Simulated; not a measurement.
# SiC (F-43m): F_C, q = +1, part 2 of 2

One charge state (+1) of a substitutional impurity in SiC (F-43m), run in a cell of 54 host atoms with 1 C taken out and 1 F put in.

Plane-wave PAW DFT, r2SCAN; relaxation and single points of a defect supercell at fixed charge in a uniform background.

So far: Starting point; Geometry, r2SCAN.

**3. Single point**

Level of this step: plane-wave PAW DFT, r2SCAN; single point of a charged defect supercell on the structure relaxed with r2SCAN; PAW set soft_1.

This run also reports how far each state near the gap is spread.

qp1.point/input.yaml

```yaml
crystal:
  checkpoint: "../qp1.relax.run"
  host: checkpoint
total_charge: 1
basis:
  ecutwfc: 500
  xc_grid: 2
hamiltonian:
  xc: r2scan
  pseudopotentials: { kind: paw, paw: { folder: soft_1 } }
kpoints:
  mp_grid: { grid: [2, 2, 2], shift: [0.5, 0.5, 0.5] }
scf:
  occupations: { method: fixed }
  max_iter: 60
output:
  forces: true
  eigenvalues: true
  charged_corrections:
    epsilon: 7.06
    static_epsilon: 10.43
    defect_position: [0.416667, 0.416667, 0.416667]
  eigenstates: { localisation: true }
  populations: true
  band_densities: [{ bands: [v1, v1] }, { bands: [c1, c1] }]
  write_density: true
  write_potential: true
  volumetric_format: npy
checkpoint:
  read: "../qp1.relax.run"
  write: "../qp1.point.run"
  compress: false
  write_wavefunctions: false
  write_every: 100000
```

Run with:

```sh
$ dft run input.yaml --threads 4 --pin off --max-ram 7536MiB --backend cpu --events-out ev --progress --plain --runs-dir out
```

Numbers of over 12 decimals in the logs are rounded to 6 here.

The log of the run:

```text
[...]
crystal.checkpoint: the structure is that of <dir>, a `relax` run, at its step 15: its result, under r2scan at a charge of 1 e; 54 atoms read, 0 with a starting moment; crystal.structure_sha256 for this input is
[...]
Crystal: 54 atoms, lattice volume = 558.142 Å³
Basis set: ecut = 500 eV, 14163 PW (Γ), exchange–correlation on 144×144×144 points (8 copies of the dense FFT grid, shifted against one another)
Bands: 163, of which v1, the nominal top of the filled ones, is band 109 counted from 1 (108 counted from 0)
Symmetry: 1 space group operations
[...]
k-points: 4 of 8 (time reversal used)
[...]
SCF iter   1: F=—  HF=-24630.737946 eV  |F-HF|=—  |Δ(HF+E_count)|=         —  Δρ=1.16e-6  dr2=4.84e-9  dr2_τ=2.66e-10  ethr=7.03e-12  ⟨swp⟩=3.0  Hψ=1526  notcnv=0
[...]
SCF iter   2: F=-24630.737946 eV  HF=-24630.737946 eV  |F-HF|=1.40e-9  |Δ(HF+E_count)|=   2.31e-9  Δρ=7.11e-7  dr2=2.03e-9  dr2_τ=9.10e-11  ethr=2.22e-12  ⟨swp⟩=7.0  Hψ=3141  notcnv=0
SCF 1 converged in 2 iterations: F = -24630.737946 eV  dr2 = 2.03e-9
[...]
SCF converged after 2 iterations
Free energy (F): -24630.737946 eV
[...]
Internal energy: -24630.737946 eV  (E = F + TS)
E sigma→0 (E₀):  -24630.737946 eV
Fermi energy:    10.226516 eV
[...]
--- Forces (eV/Å), atoms counted from 1 ---
  atom   1  Si     0.00230858     0.00298820     0.00078709
  atom   2  C      0.00246680     0.00340815    -0.00639590
  [... 7 atoms left out ...]
  atom  10  C     -0.00054866     0.01031822     0.00697579
  [... 5 atoms left out ...]
  atom  16  C      0.00555920     0.00124464    -0.00267593
  [... 9 atoms left out ...]
  atom  26  C      0.01061528     0.01123125    -0.00610781
  atom  27  Si    -0.00389605    -0.00455913     0.00143553
  atom  28  F      0.01034654     0.00999335    -0.00313626
  atom  29  Si    -0.00434787    -0.00539619    -0.01221063
  atom  30  C     -0.01541782    -0.01485123     0.00500552
  [... 2 atoms left out ...]
  atom  33  Si    -0.01578986    -0.00775758     0.00994072
  [... 6 atoms left out ...]
  atom  40  C      0.00034207     0.00724729    -0.00144110
  [... 4 atoms left out ...]
  atom  45  Si    -0.00983023    -0.01744643     0.01047469
  [... 9 atoms left out ...]
  max |Σ_I F_I| component: 6.21e-3 eV/Å
--- Charged-cell corrections in eV (Makov–Payne, q = +1.000 e, ε = 7.060 of the electrons, 10.430 with the ions) ---
[...]
E_corr1          = +0.357746  (monopole, q²α_M/2εL)
  F Makov-Payne    = n/a  (the rows are of the electrons' constant alone; dft place-levels tells what screens the charge)
[...]
--- Band table (eV) ---
[...]
[... further k-points left out ...]
--- Löwdin populations: 54 sites ---
  site symbol       q [e]
     0     Si      2.9348
     1      C      4.9653
  [... 7 atoms left out ...]
     9      C      4.9761
  [... 5 atoms left out ...]
    15      C      4.9243
  [... 9 atoms left out ...]
    25      C      4.9502
    26     Si      2.7879
    27      F      7.4060
    28     Si      2.7875
    29      C      4.9509
  [... 2 atoms left out ...]
    32     Si      3.2273
  [... 6 atoms left out ...]
    39      C      4.9243
  [... 4 atoms left out ...]
    44     Si      3.2272
  [... 9 atoms left out ...]
  spilling = 0.010086 (of n_electrons = 218.000000)
--- Band densities, each state counted as filled ---
  window                                       electrons  max residual (eV)  cut levels
  bands: [v1, v1]                               2.000000             2.1e-9           0
  bands: [c1, c1]                               2.000000             5.6e-5           0
```

Run time: 23 s. Hardware: 4 threads of Intel Xeon Platinum 8259CL at 2.50GHz (Skylake/Cascade Lake), shared host; peak memory 2.4 GiB.

From eigenstates.tsv, first k-point; energies on the run's zero. The participation number counts the atoms that a state is spread over, of 54; bands count from 0.

| spin | band | energy (eV) | occupation | participation | largest share on | share |
| --- | --- | --- | --- | --- | --- | --- |
| both | 103 | 8.573 | 2.00 | 33.1 | C2 | 0.05 |
| both | 104 | 8.609 | 2.00 | 40.1 | C2 | 0.04 |
| both | 105 | 8.674 | 2.00 | 38.5 | C50 | 0.04 |
| both | 106 | 9.127 | 2.00 | 33.9 | C50 | 0.05 |
| both | 107 | 9.155 | 2.00 | 34.7 | C50 | 0.05 |
| both | 108 | 9.846 | 2.00 | 10.9 | Si33 | 0.18 |
| both | 109 | 12.025 | 0.00 | 41.1 | Si27 | 0.06 |
| both | 110 | 12.280 | 0.00 | 46.3 | Si45 | 0.04 |
| both | 111 | 12.334 | 0.00 | 46.1 | Si25 | 0.05 |
| both | 112 | 12.772 | 0.00 | 46.2 | Si27 | 0.06 |
| both | 113 | 12.831 | 0.00 | 28.4 | Si33 | 0.10 |

Under r2SCAN at the first k-point of a 2×2×2 shifted mesh, the highest filled state is spread over 11 of 54 atoms, and the lowest empty one, 2.18 eV above it, is spread over 41 of 54 atoms.

Valence electrons by atom (Löwdin), nearest atoms first, with the excess over far atoms of the same element, which can also hold differences between inequivalent host sites (the log counts sites from 0):

```csv
atom,distance from the centre (Å),electrons,excess
F28,0.79,7.406,-
Si33,1.96,3.227,0.295
Si45,1.96,3.227,0.295
Si27,2.13,2.788,-0.144
Si29,2.14,2.788,-0.145
C16,3.01,4.924,-0.040
C40,3.01,4.924,-0.040
C26,3.05,4.950,-0.014
```

Smooth density of the highest filled band in the ac plane at fractional y = 0.417, through the centre, with atoms of C within 0.45 Å of it.

Ten steps, logarithmic in the rise over the least value, from '_' (0.00 Å⁻³) to '@' (0.18 Å⁻³), each cell a mean:
```
______________....::----::..____....__..==******++::
....____________..::::::....______..____..--====--::
::::..__________..::::::..________________..::::....
====--..__....__..::----::________________________::
++**==::__........::====--..________....__________::
--==--..__....::::::--==--..________......________..
....--==--::......::--::....________......________..
..__::--------::........________....______________..
........::--------::::..______..::..______________..
....____..::::--------::..____..::::______________..
....______........::--==--::__..::::..__....______..
................==++::==++++--..::==::..----::____..
--::::::::....::##%%++==******--::++**==**++==::..::
++++====--::::..++%%**==##%%%%##--==########**++::::
==++==--------::::----==##@@@@@@**--**##++####**==::
::====....::------::::==##%%@@@@%%====**==--++++==::
..::::..__..::::----====**%%@@@@%%++--====::::----::
____....__........::--==++**##%%##==::====--..__....
__________....::......::--==++++==::--====--::______
____________..::::::........::....--++**++--::..____
______________....::--::________::++####++::..______
____....________..::--::..____..--++####==::..______
____....________..::====::____::::----==####++==::__
______________....::--==--..__..::::..::**####**==::
```
Columns run along a (9.2 Å), rows up along c (9.2 Å). Atoms in or near the plane, at fractional coordinates: C at (0.08, 0.08), C at (0.08, 0.42), C at (0.08, 0.75), C at (0.42, 0.09), C at (0.42, 0.75), C at (0.75, 0.08), C at (0.75, 0.42), C at (0.75, 0.75).

Smooth density of the lowest empty band in the ac plane at fractional y = 0.417, through the centre, with atoms of C within 0.45 Å of it.

Ten steps, logarithmic in the rise over the least value, from '_' (0.02 × 1e-2 Å⁻³) to '@' (2.88 × 1e-2 Å⁻³), each cell a mean:
```
++==--::::==**##%%####++--==++****++==--==++++++++++
==----::::--==**######**==----==++++==--::::----====
==::::--------==++++**++==--------------::::::--====
**++------====--==++++==------------====--::::::--++
******==--------++**##++==::::::--==++**++--::..::==
++******==::::::==**####**==--::::==******==::::::::
==++******==========++**##**++==----++**++==--======
++++++++++++**##****====++******++==========--++****
##**==--==++**##%%##**==--==++++**++==--------++**##
##**==::..::==**####**++==--========----::::--==++##
**++==::..__..--++****++======------------------==++
==++==--..____::==++--==++++==----====++==----------
++****++--::..::++##++--++****==--++######++==--====
**##****++====--==##**==**##%%##--++%%%%%%##++====++
**##************++==--==##%%@@@@**==##@@%%##**++++++
++++++====++######**==--**%%@@@@%%++++####****++++++
++----------++##%%##**==++##%%@@%%**====++====++****
++----========++######++==++**####**==--::..::==++**
++==--==++++++==++****++======++==--==--::__..::==++
++++==--==++++==========--------::==**++==..__::--==
++****++--------==++++++==::::::--**%%%%**--__..::--
++****##++--::::==**####**++--::::++##%%##++--::----
++****##**++++==++**######**++==::--++**####**======
++==++++++****######****++******++==--++**##**++++++
```
Columns run along a (9.2 Å), rows up along c (9.2 Å). Atoms in or near the plane, at fractional coordinates: C at (0.08, 0.08), C at (0.08, 0.42), C at (0.08, 0.75), C at (0.42, 0.09), C at (0.42, 0.75), C at (0.75, 0.08), C at (0.75, 0.42), C at (0.75, 0.75).

Electrostatic potential energy in the ac plane at fractional y = 0.417, through the centre, with atoms of C within 0.45 Å of it. With pseudopotentials it is smooth inside the atoms' cores, unlike the true potential.

Values in eV, 13 rows by 16 columns, each cell a mean:
```
-12   6  10   7 -10 -17   1  10   9  -3 -19  -7   8  10   4 -16
  1   6  11  12   8   2   4  10  12  10   4   1   9  12  12   7
-19 -27   3   9   9  -4 -27  -5  11  11   5 -26 -17   9  11   9
 -7 -34 -16   2  -5  -2 -29 -31   2  -1  -1 -16 -36  -6   1  -2
 -9   5   6   6  -9  -7   4   3   6  -8 -20  -4   4   7  -1 -20
 -3   7  12  11   6   3   7  12  12   8  -3  -2   9  12  10   1
 -9  -8   9  12   1 -14   5  12  12  12   7 -13  -5  11  12   9
-16 -43 -13   7   5  -8   0  12  10   5   3 -24 -41  -5   6   5
 -5  -6  -3   1  -9  -1   9  12   9 -11 -20  -7  -7   0  -3 -17
-10   6  11   7  -5  -6   6  12  12   2 -17 -16   5  11   7  -9
  0   3  11  12   9   2  -1  10  12  12   6  -2   5  11  12   9
-17 -38  -7   9   8  -4 -39 -22   8   9   5 -28 -31   3   8   8
 -3 -20 -14   2 -10  -4 -12 -20   1  -6  -8  -7 -27  -8  -2 -11
```
Columns run along a (9.2 Å; values clipped at the 3rd and 97th percentile), rows up along c (9.2 Å). Atoms in or near the plane, at fractional coordinates: C at (0.08, 0.08), C at (0.08, 0.42), C at (0.08, 0.75), C at (0.42, 0.09), C at (0.42, 0.75), C at (0.75, 0.08), C at (0.75, 0.42), C at (0.75, 0.75).

From the caveats of place-levels on the r2SCAN run of this state at a 2×2×2 shifted mesh, each cut to its opening words:

- charge +1: it parts from the run at its places by a charge that spreads by about 2.7 Å along one vector (1.3 Å or more is wide), by its potential at epsilon 7.06, taken [...]
- charge +1: its alignment with the host at atomic sites is doubtful: the mean over the far sites moves by -0.0919 eV from their farther parts to their nearer, more than [...]

**4. What came out**

```yaml
charge: +1
total_moment: none, the run has no spin polarisation
energy_gained_in_the_first_finished_relaxation_of_this_state_as_set_up: 5.13 eV, from the randomly displaced start
largest_displacement_from_the_ideal_sites: 0.79 Å
neighbours_of_f28: Si 1.78, Si 1.78, Si 2.54, Si 2.54, C 2.62, C 2.62, C 2.62, C 2.62 Å
move_of_f28_off_its_site: 0.79 Å
highest_filled_state_at_the_first_k_point: spread over 11 of 54 atoms
lowest_empty_state_at_the_first_k_point: 2.18 eV above it, spread over 41 of 54 atoms
```

In words: At charge +1 the cell relaxes by 5.13 eV from its start (a figure that depends in part on that start) in its first finished relaxation; after the last one (r2SCAN) atoms stand up to 0.79 Å from the ideal sites; at the first k-point the highest filled state is spread over 11 of 54 atoms and the lowest empty one lies 2.18 eV above it. place-levels (r2SCAN) holds charge +1 at 0 μB, and puts (+2/+1) at 0.98 eV and (+1/0) at 1.77 eV (with band filling) above the valence top, with a gap of 1.71 eV. The energy fell by 5.131 eV from the randomly displaced start; against the sites as typed, F28 ends farthest off, by 0.79 Å, once the mean shift is taken out. F28 ends 0.79 Å from where it was put, so the defect's name tells the start alone. Against a neutral run at the same places, place-levels reads the difference in charge as wide (2.69 Å where it is widest against the cell, wide from 1.31 Å); the carrier so read can be that of either run. Limits: r2SCAN makes the gap too small and tends to spread out bound carriers.

[Logs are printed without paths, hosts, clocks, repeated set-up lines and the standing remarks that a program may print on its own settings, such as how far it seeks lower states.]

[Hosts, paths, dates, database ids (printed as entryN), source tags and the programs' standing remarks are cut or masked in the printed files.]

[A defect's name tells the site on which it was built; relaxed atoms can leave that site.]

[For some hosts the program warned that the k-mesh of the response run may be too coarse for force constants and the static dielectric constant; such warnings are not shown here.]
